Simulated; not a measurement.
# KMgH3 doped with Ca (135 atoms): support functions against a reference

Wanted: errors and times of a linear-scaling basis for KMgH3 doped with Ca (135 atoms). A setting counts as converged where the r.m.s. difference of forces stays under 1 % of the r.m.s. force.

Program: an electronic-structure code. Level of theory: Kohn-Sham DFT, PBE, PAW (set soft_2), plane waves. Results are calculated unless marked as measured.

Report form: the programs' logs are mostly left out.

**1. The structure**

The cell holds 135 atoms: 27 K, 26 Mg, 81 H and 1 Ca. Its edges and angles: a = 12.075 Å, b = 12.075 Å, c = 12.075 Å, α = 90.0°, β = 90.0°, γ = 90.0°. It derives from KMgH3 (cubic perovskite-type), repeated 3×3×3. Cubic perovskite-type KMgH3 (cell 4.025, 4.025, 4.025, 90, 90, 90), 3 x 3 x 3 conventional cells, 1 Mg replaced by Ca at random; not relaxed, displaced by a Gaussian of 0.02 Å.

Before any run, some limits are plain. The Brillouin zone is sampled at Γ only, in a cell whose shortest periodic width is 12 Å.

**2. Plane-wave single point**

This run is the reference for what follows, at a cutoff of 420 eV.

Contents of input.yaml:

```yaml
crystal:
  lattice:
    - [12.075, 0.0, 0.0]
    - [0.0, 12.075, 0.0]
    - [0.0, 0.0, 12.075]
  atoms:
    - { symbol: K, position: [0.00039, 0.99783, 0.003] }
    - { symbol: Mg, position: [0.16626, 0.16595, 0.17005] }
    - { symbol: H, position: [0.16456, 0.16569, 0.00069] }
    - { symbol: H, position: [0.99586, 0.16397, 0.16687] }
    - { symbol: H, position: [0.16628, 0.99981, 0.16609] }
    - { symbol: K, position: [0.00068, 0.99955, 0.33117] }
    - { symbol: Mg, position: [0.16804, 0.16892, 0.50322] }
    - { symbol: H, position: [0.16682, 0.16544, 0.33393] }
    - { symbol: H, position: [0.00079, 0.16322, 0.50119] }
    - { symbol: H, position: [0.16736, 0.00017, 0.49813] }
    - { symbol: K, position: [0.00042, 0.99842, 0.66716] }
    - { symbol: Mg, position: [0.16504, 0.16739, 0.8316] }
    - { symbol: H, position: [0.16619, 0.16573, 0.66545] }
    - { symbol: H, position: [0.99922, 0.16874, 0.83226] }
    - { symbol: H, position: [0.16703, 0.00212, 0.83417] }
    - { symbol: K, position: [0.00187, 0.33426, 0.99931] }
    - { symbol: Mg, position: [0.16818, 0.50068, 0.16498] }
    - { symbol: H, position: [0.16302, 0.50097, 0.9984] }
    - { symbol: H, position: [0.99816, 0.49964, 0.16748] }
    - { symbol: H, position: [0.16611, 0.33341, 0.16633] }
    - { symbol: K, position: [0.99921, 0.33528, 0.33162] }
    - { symbol: Mg, position: [0.16867, 0.4971, 0.50298] }
    - { symbol: H, position: [0.16708, 0.49777, 0.33568] }
    - { symbol: H, position: [0.00083, 0.50232, 0.50197] }
    - { symbol: H, position: [0.16507, 0.3341, 0.50197] }
    - { symbol: K, position: [7.0e-05, 0.3285, 0.6677] }
    - { symbol: Mg, position: [0.16624, 0.50472, 0.83451] }
    - { symbol: H, position: [0.16638, 0.50164, 0.66708] }
    - { symbol: H, position: [0.99852, 0.49847, 0.83415] }
    - { symbol: H, position: [0.16674, 0.33352, 0.83626] }
    - { symbol: K, position: [0.99983, 0.66446, 0.00147] }
    - { symbol: Mg, position: [0.16749, 0.83067, 0.16568] }
    [... 97 atom lines left out ...]
    - { symbol: H, position: [0.83516, 0.66863, 0.49902] }
    - { symbol: K, position: [0.66525, 0.66672, 0.66745] }
    - { symbol: Mg, position: [0.83417, 0.83467, 0.83283] }
    - { symbol: H, position: [0.83278, 0.83184, 0.66592] }
    - { symbol: H, position: [0.66864, 0.83386, 0.83306] }
    - { symbol: H, position: [0.83381, 0.66794, 0.83656] }
kpoints:
  mp_grid: { grid: [1, 1, 1] }
hamiltonian:
  xc: pbe
scf:
  occupations: { method: gaussian, width: 0.05 }
output:
  forces: true
  stress: true
  populations: true
  dos:
    method: { smearing: { sigma: 0.15 } }
    de: 0.1
    projected: { site_lists: { Ca: [Ca], H: [H], K: [K], Mg: [Mg] } }
  eigenvalues: true
  write_density: true
  write_potential: true
  volumetric_format: npy
```

Run with:

```bash
dft run input.yaml --threads 4 --pin off --max-ram 8192MiB --backend cpu --events-out ev --progress --plain --runs-dir out
```

Run time: 32 s. Hardware: 4 threads of Arm Neoverse V2, shared host; peak memory 2.3 GiB.

Numbers from this run:

- free energy: -94676.3659 eV
- free energy per atom: -701.3064 eV/atom
- SCF cycles: 7
- pressure: 0.4758 GPa
- r.m.s. force component: 0.1614 eV/Å
- longest force: 1.257 eV/Å
- Fermi energy: 4.791 eV
- gap (highest filled to lowest empty level): 3.565 eV
- spilling of the projection: 0.006291

The r.m.s. force component of 0.16 eV/Å sets the scale for the differences below.

**3. Support functions low**

With localised support functions most steps grow linearly with size, though the diagonalisation grows faster unless the density matrix is cut; this run measures error and cost at this size.

This step: Kohn-Sham DFT, PBE, PAW (set soft_2), localised support functions (low).

input.yaml, the sections that differ from step 2:

```yaml
scf:
  occupations: { method: gaussian, width: 0.05 }
  eigensolver: { kind: { support_functions: { accuracy: low } } }
  max_iter: 150
output:
  forces: true
  eigenvalues: true
# crystal, kpoints, hamiltonian: as in step 2
```

Run time: 69 s. Hardware: 4 threads; peak memory 2.8 GiB.

The program notes that the band table was not solved further than the SCF left it and it switched symmetry off.

Keys that differ from the reference: support_functions.accuracy = "low" and scf.max_iter = 150.

Forces differ from the reference by 0.28 meV/Å r.m.s., 0.17 % of their size, well within a tolerance of 1 %; the energy by -1.3 meV/atom. It took 69 s and 9 cycles; the reference's time can't be set against it, since the two runs asked for unlike analyses.

**4. Support functions medium, spacing 0.45 Å**

The grid spacing sets how fine a wave the support functions can hold.

This step: Kohn-Sham DFT, PBE, PAW (set soft_2), localised support functions (medium).

input.yaml, the sections that differ from step 3:

```yaml
scf:
  occupations: { method: gaussian, width: 0.05 }
  eigensolver: { kind: { support_functions: { accuracy: medium, spacing: 0.45 } } }
  max_iter: 150
# crystal, kpoints, hamiltonian, output: as in step 3
```

Run time: 39 s. Hardware: 4 threads; peak memory 1.9 GiB.

The program notes that the forces don't sum to zero within tolerance and the grid leaves an egg-box force.

Forces differ from the reference by 233 meV/Å r.m.s., 144 % of their size, far over a tolerance of 1 %; the energy by +162 meV/atom and the gap by -0.03 eV. The setting is coarser than the default on purpose.

**5. Support functions medium, spacing 0.375 Å**

input.yaml, the sections that differ from step 4:

```yaml
scf:
  occupations: { method: gaussian, width: 0.05 }
  eigensolver: { kind: { support_functions: { accuracy: medium, spacing: 0.375 } } }
  max_iter: 150
# crystal, kpoints, hamiltonian, output: as in step 4
```

It took 61 s on 4 threads; peak memory 2.3 GiB.

Forces differ from the reference by 12 meV/Å r.m.s., 7.5 % of their size, far over a tolerance of 1 %; the energy by +14 meV/atom and the gap by -0.014 eV. It took 61 s and 10 cycles; the reference's time can't be set against it, since the two runs asked for unlike analyses. The setting is coarser than the default on purpose.

**6. The ladder side by side**

Differences are against the plane-wave reference (Kohn-Sham DFT, PBE, PAW (set soft_2), plane waves), whose r.m.s. force component is 0.161 eV/Å. Energies are set beside the reference only for runs with its functional, potentials and electron count. Times are for 4 threads of Arm Neoverse V2, shared host. The reference's time includes the DOS, the stress and grids, which some other runs skip.

| run | Δ force, r.m.s. (meV/Å) | share of r.m.s. force (%) | Δ energy (meV/atom) | Δ gap (eV) | cycles | time | host memory (GiB) |
| --- | --- | --- | --- | --- | --- | --- | --- |
| reference | - | - | - | - | 7 | 32 s | 2.3 |
| support functions low | 0.277 | 0.171 | -1.28 | -5.0e-4 | 9 | 69 s | 2.8 |
| support functions medium, spacing 0.45 Å | 233 | 144 | 162 | -0.03 | 9 | 39 s | 1.9 |
| support functions medium, spacing 0.375 Å | 12.1 | 7.50 | 13.7 | -0.0141 | 10 | 61 s | 2.3 |

**7. The reference in detail**

The comparisons rest on this run, so its electronic structure is set out here.

Length of the force by element:

| element | coordination | atoms | mean length of the force (eV/Å) | spread | least | most |
| --- | --- | --- | --- | --- | --- | --- |
| Ca | all | 1 | 0.247 | 0 | 0.247 | 0.247 |
| H | all | 81 | 0.177 | 0.267 | 0.0092 | 1.26 |
| K | all | 27 | 0.106 | 0.0467 | 0.0404 | 0.203 |
| Mg | all | 26 | 0.253 | 0.0758 | 0.0935 | 0.408 |

Löwdin charges by element (they lack the spilled electrons, 0.028 e an atom on average):

| element | coordination | atoms | mean charge (e) | spread | least | most |
| --- | --- | --- | --- | --- | --- | --- |
| Ca | all | 1 | 1.60 | 0 | 1.60 | 1.60 |
| H | all | 81 | -0.652 | 0.003 | -0.662 | -0.648 |
| K | all | 27 | 0.664 | 0.0014 | 0.661 | 0.667 |
| Mg | all | 26 | 1.42 | 0.0031 | 1.42 | 1.43 |

States in the cell by windows of 1 eV, zero at the Fermi level; the larger projections on atomic orbitals stand beside the total:

| from (eV) | to (eV) | total | H s | Mg s | K s |
| --- | --- | --- | --- | --- | --- |
| -10 | -8 | 0.0 | 0.0 | 0.0 | 0.0 |
| -8 | -7 | 1.8 | 0.7 | 0.4 | 0.6 |
| -7 | -6 | 11.3 | 5.7 | 2.9 | 2.2 |
| -6 | -5 | 25.5 | 15.2 | 6.7 | 2.6 |
| -5 | -4 | 15.5 | 11.0 | 2.8 | 1.0 |
| -4 | -3 | 78.6 | 72.4 | 1.2 | 1.8 |
| -3 | -2 | 19.4 | 17.6 | 0.5 | 0.7 |
| -2 | -1 | 9.9 | 9.6 | 0.0 | 0.0 |
| -1 | 1 | 0.0 | 0.0 | 0.0 | 0.0 |
| 1 | 2 | 12.4 | 0.9 | 6.9 | 3.0 |
| 2 | 3 | 21.6 | 1.4 | 3.8 | 7.4 |
| 3 | 4 | 50.5 | 2.7 | 5.0 | 5.9 |
| 4 | 5 | 99.2 | 3.7 | 7.1 | 7.0 |

Between -26 and -10 eV lie 168 more states.

The stored curve holds about 330 of the 594 electrons; the rest, give or take the few that broadening carries across the Fermi level, lie in deeper levels below its range.

The levels nearest the highest filled one (over half full), pooled over k-points and spins:

| level less the highest filled one (eV) | occupation |
| --- | --- |
| -0.151 | 2 |
| -0.147 | 2 |
| -0.0332 | 2 |
| -0.0287 | 2 |
| -0.0234 | 2 |
| 0 | 2 |
| 3.56 | 0 |
| 3.60 | 0 |
| 3.61 | 0 |
| 3.68 | 0 |
| 3.71 | 0 |
| 3.73 | 0 |

Electrostatic potential energy in the ac plane at fractional y = 0.497, with atoms of Mg and H and Ca within 0.2 Å of it. With pseudopotentials it is smooth inside the atoms' cores, unlike the true potential.

Values in eV, 13 rows by 16 columns, each cell a mean:
```
  7   6  -3   3   7   7   7   2  -1   7   7   7   5  -3   5   7
 -1   0 -28 -16   4  -2   3 -20 -25   2  -1   3 -13 -36 -10   1
 -3  -1 -33 -19   3  -9   3 -25 -31   1  -6   1 -15 -41 -13   0
  7   6   0   4   7   7   7   3   1   6   7   6   4  -2   4   7
  7   7 -10   1   7   7   7  -2  -8   7   7   7   5 -13   6   7
  6   3 -12  -6   5   6   5  -7 -12   3   6   6  -1 -14   0   6
-10  -2 -45 -30   2 -16   2 -31 -43  -1 -12  -1 -15 -51 -12  -2
  7   5  -1   1   6   7   6   1   0   6   7   7   3  -2   4   7
  7   7 -12   0   7   7   7  -2 -10   7   7   7   5 -16   6   7
  7   6   1   3   7   7   7   3   1   6   7   7   4  -1   4   7
 -8  -2 -42 -28   3 -15   2 -28 -43  -2 -11  -1 -15 -50 -11  -3
  5   2 -17 -10   5   4   5  -9 -17   2   4   5  -2 -17   0   5
  7   7  -8   3   7   7   7   0  -7   7   7   7   6 -11   6   7
```
Columns run along a (12.1 Å; values clipped at the 3rd and 97th percentile), rows up along c (12.1 Å). Atoms in or near the plane, at fractional coordinates: Mg at (0.17, 0.16), H at (0.16, 0.00), H at (0.00, 0.17), Mg at (0.17, 0.50), H at (0.17, 0.34), H at (0.00, 0.50), Mg at (0.17, 0.83), H at (0.17, 0.67), H at (0.00, 0.83), Mg at (0.50, 0.17), H at (0.50, 0.00), H at (0.34, 0.17), Mg at (0.50, 0.50), H at (0.50, 0.34) and more.

Valence density in the ac plane at fractional y = 0.497, with atoms of Mg and H and Ca within 0.2 Å of it. It is the smooth field of the valence electrons, not physical close to the nuclei.

Values in e/Å³, 13 rows by 16 columns, each cell a mean:
```
 0  0  0  0  0  0  0  0  0  0  0  0  0  0  0  0
 0  0  5  2  0  0  0  3  4  0  0  0  1  3  1  0
 1  0  6  3  0  1  0  4  6  0  1  0  1  4  1  0
 0  0  0  0  0  0  0  0  0  0  0  0  0  0  0  0
 0  0  1  0  0  0  0  0  1  0  0  0  0  1  0  0
 0  0  1  1  0  0  0  1  1  0  0  0  0  1  0  0
 1  0 10  5  0  1  0  5 10  0  1  0  1 13  1  0
 0  0  0  0  0  0  0  0  0  0  0  0  0  0  0  0
 0  0  1  0  0  0  0  0  1  0  0  0  0  1  0  0
 0  0  0  0  0  0  0  0  0  0  0  0  0  0  0  0
 1  0  9  4  0  1  0  4 10  0  1  0  1 12  1  0
 0  0  2  1  0  0  0  1  2  0  0  0  0  2  0  0
 0  0  1  0  0  0  0  0  1  0  0  0  0  1  0  0
```
Columns run along a (12.1 Å), rows up along c (12.1 Å). Atoms in or near the plane, at fractional coordinates: Mg at (0.17, 0.16), H at (0.16, 0.00), H at (0.00, 0.17), Mg at (0.17, 0.50), H at (0.17, 0.34), H at (0.00, 0.50), Mg at (0.17, 0.83), H at (0.17, 0.67), H at (0.00, 0.83), Mg at (0.50, 0.17), H at (0.50, 0.00), H at (0.34, 0.17), Mg at (0.50, 0.50), H at (0.50, 0.34) and more.

Mean Löwdin charges: Ca +1.60, H -0.65, K +0.66, Mg +1.42 e (they miss 0.63 % of the electrons, so they add up to more than the cell's charge). The largest share in the top eV of filled states is H s (98 % of the projected weight), and in the lowest eV of empty states Mg s (57 % of the projected weight).

**8. Distances and neighbours**

Bonds and neighbours are counted at the geometry of the runs.

Density 1.71 g/cm³, 13.04 Å³ an atom.

g(r), total and by pair (bins of 0.2 Å):

| r (Å) | total | H-H | H-K | H-Mg | H-Ca | K-K | K-Mg |
| --- | --- | --- | --- | --- | --- | --- | --- |
| 1.90 | 0.85 | 0.00 | 0.00 | 3.60 | 2.21 | 0.00 | 0.00 |
| 2.10 | 2.22 | 0.00 | 0.00 | 9.20 | 10.55 | 0.00 | 0.00 |
| 2.30 | 0.00 | 0.00 | 0.00 | 0.00 | 0.00 | 0.00 | 0.00 |
| 2.50 | 0.00 | 0.00 | 0.00 | 0.00 | 0.00 | 0.00 | 0.00 |
| 2.70 | 0.32 | 0.39 | 0.75 | 0.00 | 0.00 | 0.00 | 0.00 |
| 2.90 | 5.81 | 8.15 | 12.06 | 0.00 | 0.00 | 0.00 | 0.00 |
| 3.10 | 0.00 | 0.00 | 0.00 | 0.00 | 0.00 | 0.00 | 0.00 |
| 3.30 | 0.00 | 0.00 | 0.00 | 0.00 | 0.00 | 0.00 | 0.00 |
| 3.50 | 1.37 | 0.00 | 0.00 | 0.00 | 0.00 | 0.00 | 17.10 |
| 3.70 | 0.00 | 0.00 | 0.00 | 0.00 | 0.00 | 0.00 | 0.00 |
| 3.90 | 0.38 | 0.56 | 0.00 | 0.00 | 0.00 | 1.82 | 0.00 |
| 4.10 | 1.54 | 2.65 | 0.00 | 0.00 | 0.00 | 7.75 | 0.00 |
| 4.30 | 0.00 | 0.00 | 0.00 | 0.00 | 0.00 | 0.00 | 0.00 |
| 4.50 | 2.46 | 0.00 | 0.00 | 10.25 | 10.24 | 0.00 | 0.00 |
| 4.70 | 0.00 | 0.00 | 0.00 | 0.00 | 0.00 | 0.00 | 0.00 |
| 4.90 | 4.07 | 5.65 | 8.52 | 0.00 | 0.00 | 0.00 | 0.00 |
| 5.10 | 0.03 | 0.04 | 0.05 | 0.00 | 0.00 | 0.00 | 0.00 |
| 5.30 | 0.00 | 0.00 | 0.00 | 0.00 | 0.00 | 0.00 | 0.00 |
| 5.50 | 0.00 | 0.00 | 0.00 | 0.00 | 0.00 | 0.00 | 0.00 |
| 5.70 | 1.92 | 3.20 | 0.00 | 0.00 | 0.00 | 9.64 | 0.00 |
| 5.90 | 0.20 | 0.00 | 0.00 | 0.83 | 0.48 | 0.00 | 0.00 |
| 6.10 | 1.51 | 0.00 | 0.00 | 6.30 | 6.65 | 0.00 | 0.00 |
| 6.30 | 2.23 | 3.14 | 4.61 | 0.00 | 0.00 | 0.00 | 0.00 |
| 6.50 | 0.24 | 0.28 | 0.52 | 0.00 | 0.00 | 0.00 | 0.14 |
| 6.70 | 1.11 | 0.00 | 0.00 | 0.00 | 0.00 | 0.00 | 13.82 |
| 6.90 | 0.70 | 1.18 | 0.00 | 0.00 | 0.00 | 3.45 | 0.00 |
| 7.10 | 0.17 | 0.24 | 0.00 | 0.11 | 0.00 | 0.81 | 0.00 |
| 7.30 | 0.92 | 0.00 | 0.00 | 3.83 | 3.94 | 0.00 | 0.00 |

Bonds by pair of elements; cutoffs follow the first minimum of g(r), held within bounds set by covalent radii, and pairs that aren't listed don't count as bonded:

| pair A-B | cutoff (Å) | bonds | mean length (Å) | spread (Å) | shortest (Å) | B about A | A about B |
| --- | --- | --- | --- | --- | --- | --- | --- |
| H-K | 3.04 | 324 | 2.85 | 0.029 | 2.76 | 4 | 12 |
| H-Mg | 2.24 | 156 | 2.01 | 0.028 | 1.93 | 1.93 | 6 |
| H-Ca | 2.69 | 6 | 2.02 | 0.017 | 2.00 | 0.074 | 6 |

How many atoms have how many bonded neighbours:

| element | mean | 6 | 12 |
| --- | --- | --- | --- |
| Ca | 6 | 1 | 0 |
| H | 6 | 81 | 0 |
| K | 12 | 0 | 27 |
| Mg | 6 | 26 | 0 |

For some of the pairs, g(r) has its first main peak near 2.85 Å (H-H), 2.85 Å (H-K), 2.01 Å (H-Mg), 2.02 Å (H-Ca), 4.03 Å (K-K) and 3.49 Å (K-Mg). With the cutoffs above, all Ca atoms have 6, all H atoms have 6, all K atoms have 12 and all Mg atoms have 6 bonded neighbours.

Local excerpt of 15 atoms (numbers count through the whole input) about H29, which bears the longest force; x, y, z are measured from there.

| atom | x | y | z | distance (Å) | bonds | Löwdin charge (e) | Fx | Fy | Fz (eV/Å) |
| --- | --- | --- | --- | --- | --- | --- | --- | --- | --- |
| H29 | 0.00 | 0.00 | 0.00 | 0.00 | 6 | -0.66 | 1.256 | 0.036 | -0.018 |
| Ca117 | -2.00 | 0.04 | 0.00 | 2.00 | 6 | 1.60 | -0.182 | -0.066 | 0.154 |
| Mg27 | 2.03 | 0.08 | 0.00 | 2.03 | 6 | 1.43 | -0.180 | -0.346 | -0.121 |
| H120 | -1.97 | -1.98 | -0.03 | 2.79 | 6 | -0.66 | -0.041 | -1.164 | 0.022 |
| H18 | 1.99 | 0.03 | 1.98 | 2.81 | 6 | -0.65 | 0.105 | 0.031 | 0.137 |
| K16 | 0.04 | -1.98 | 1.99 | 2.81 | 12 | 0.67 | 0.007 | -0.104 | 0.132 |
| H108 | -1.95 | 0.02 | 2.04 | 2.82 | 6 | -0.66 | -0.077 | 0.001 | 0.901 |
| H118 | -1.98 | 0.05 | -2.02 | 2.83 | 6 | -0.66 | -0.031 | 0.002 | -1.083 |
| H45 | 2.01 | 2.01 | 0.01 | 2.84 | 6 | -0.65 | 0.066 | 0.236 | 0.004 |
| H30 | 2.03 | -1.99 | 0.03 | 2.84 | 6 | -0.65 | 0.003 | 0.022 | -0.080 |
| K31 | 0.02 | 2.00 | 2.02 | 2.85 | 12 | 0.67 | -0.007 | 0.130 | 0.073 |
| H135 | -1.99 | 2.05 | 0.03 | 2.85 | 6 | -0.66 | -0.006 | 1.134 | -0.032 |
| H28 | 2.03 | 0.04 | -2.02 | 2.86 | 6 | -0.65 | 0.025 | -0.031 | 0.072 |
| K41 | 0.03 | 2.03 | -2.03 | 2.87 | 12 | 0.67 | 0.053 | 0.111 | -0.110 |
| K26 | 0.02 | -2.05 | -2.01 | 2.87 | 12 | 0.66 | 0.030 | 0.104 | -0.099 |

The column of bonds counts only the pairs H-K within 3.04 Å, H-Mg within 2.24 Å, H-Ca within 2.69 Å; other neighbours, such as metal atoms beside each other in a compound, aren't counted, and periodic images can show an atom twice.

**9. Outcome**

```json
{
 "free energy per atom": "-701.3064 eV/atom",
 "density": "1.706 g/cm³",
 "pressure": "0.4758 GPa",
 "r.m.s. force component": "0.1614 eV/Å",
 "gap (highest filled to lowest empty level)": "3.565 eV",
 "wall time of the 4 DFT runs": "3.3 min"
}
```

Against plane waves at 420 eV, the forces differ by 0.28 meV/Å (0.17 %) with support functions low. At 135 atoms the run with support functions low takes roughly 2.2 times the time of plane waves (whose run also made extra analyses, so the like-for-like ratio is larger), in 9 SCF cycles against 7. Differences between support functions and plane waves include what basis error the plane-wave run still has.

The highest filled and lowest empty levels differ by 3.56 eV at Γ alone; the mesh holds the band edges only if they fold onto it, so the gap at this level can be narrower or closed, while semilocal functionals tend to narrow gaps against experiment. With the cutoffs above, all Ca atoms have 6, all H atoms have 6, all K atoms have 12 and all Mg atoms have 6 bonded neighbours.

What to keep in mind: The geometry was built by rule, was displaced at random and isn't relaxed at this level: its force components are 0.16 eV/Å r.m.s.

[Logs are printed without paths, hosts, clocks, repeated set-up lines and the standing remarks that a program may print on its own settings, such as how far it seeks lower states.]

[Hosts, paths, dates, database ids (printed as entryN), source tags and the programs' standing remarks are cut or masked in the printed files.]
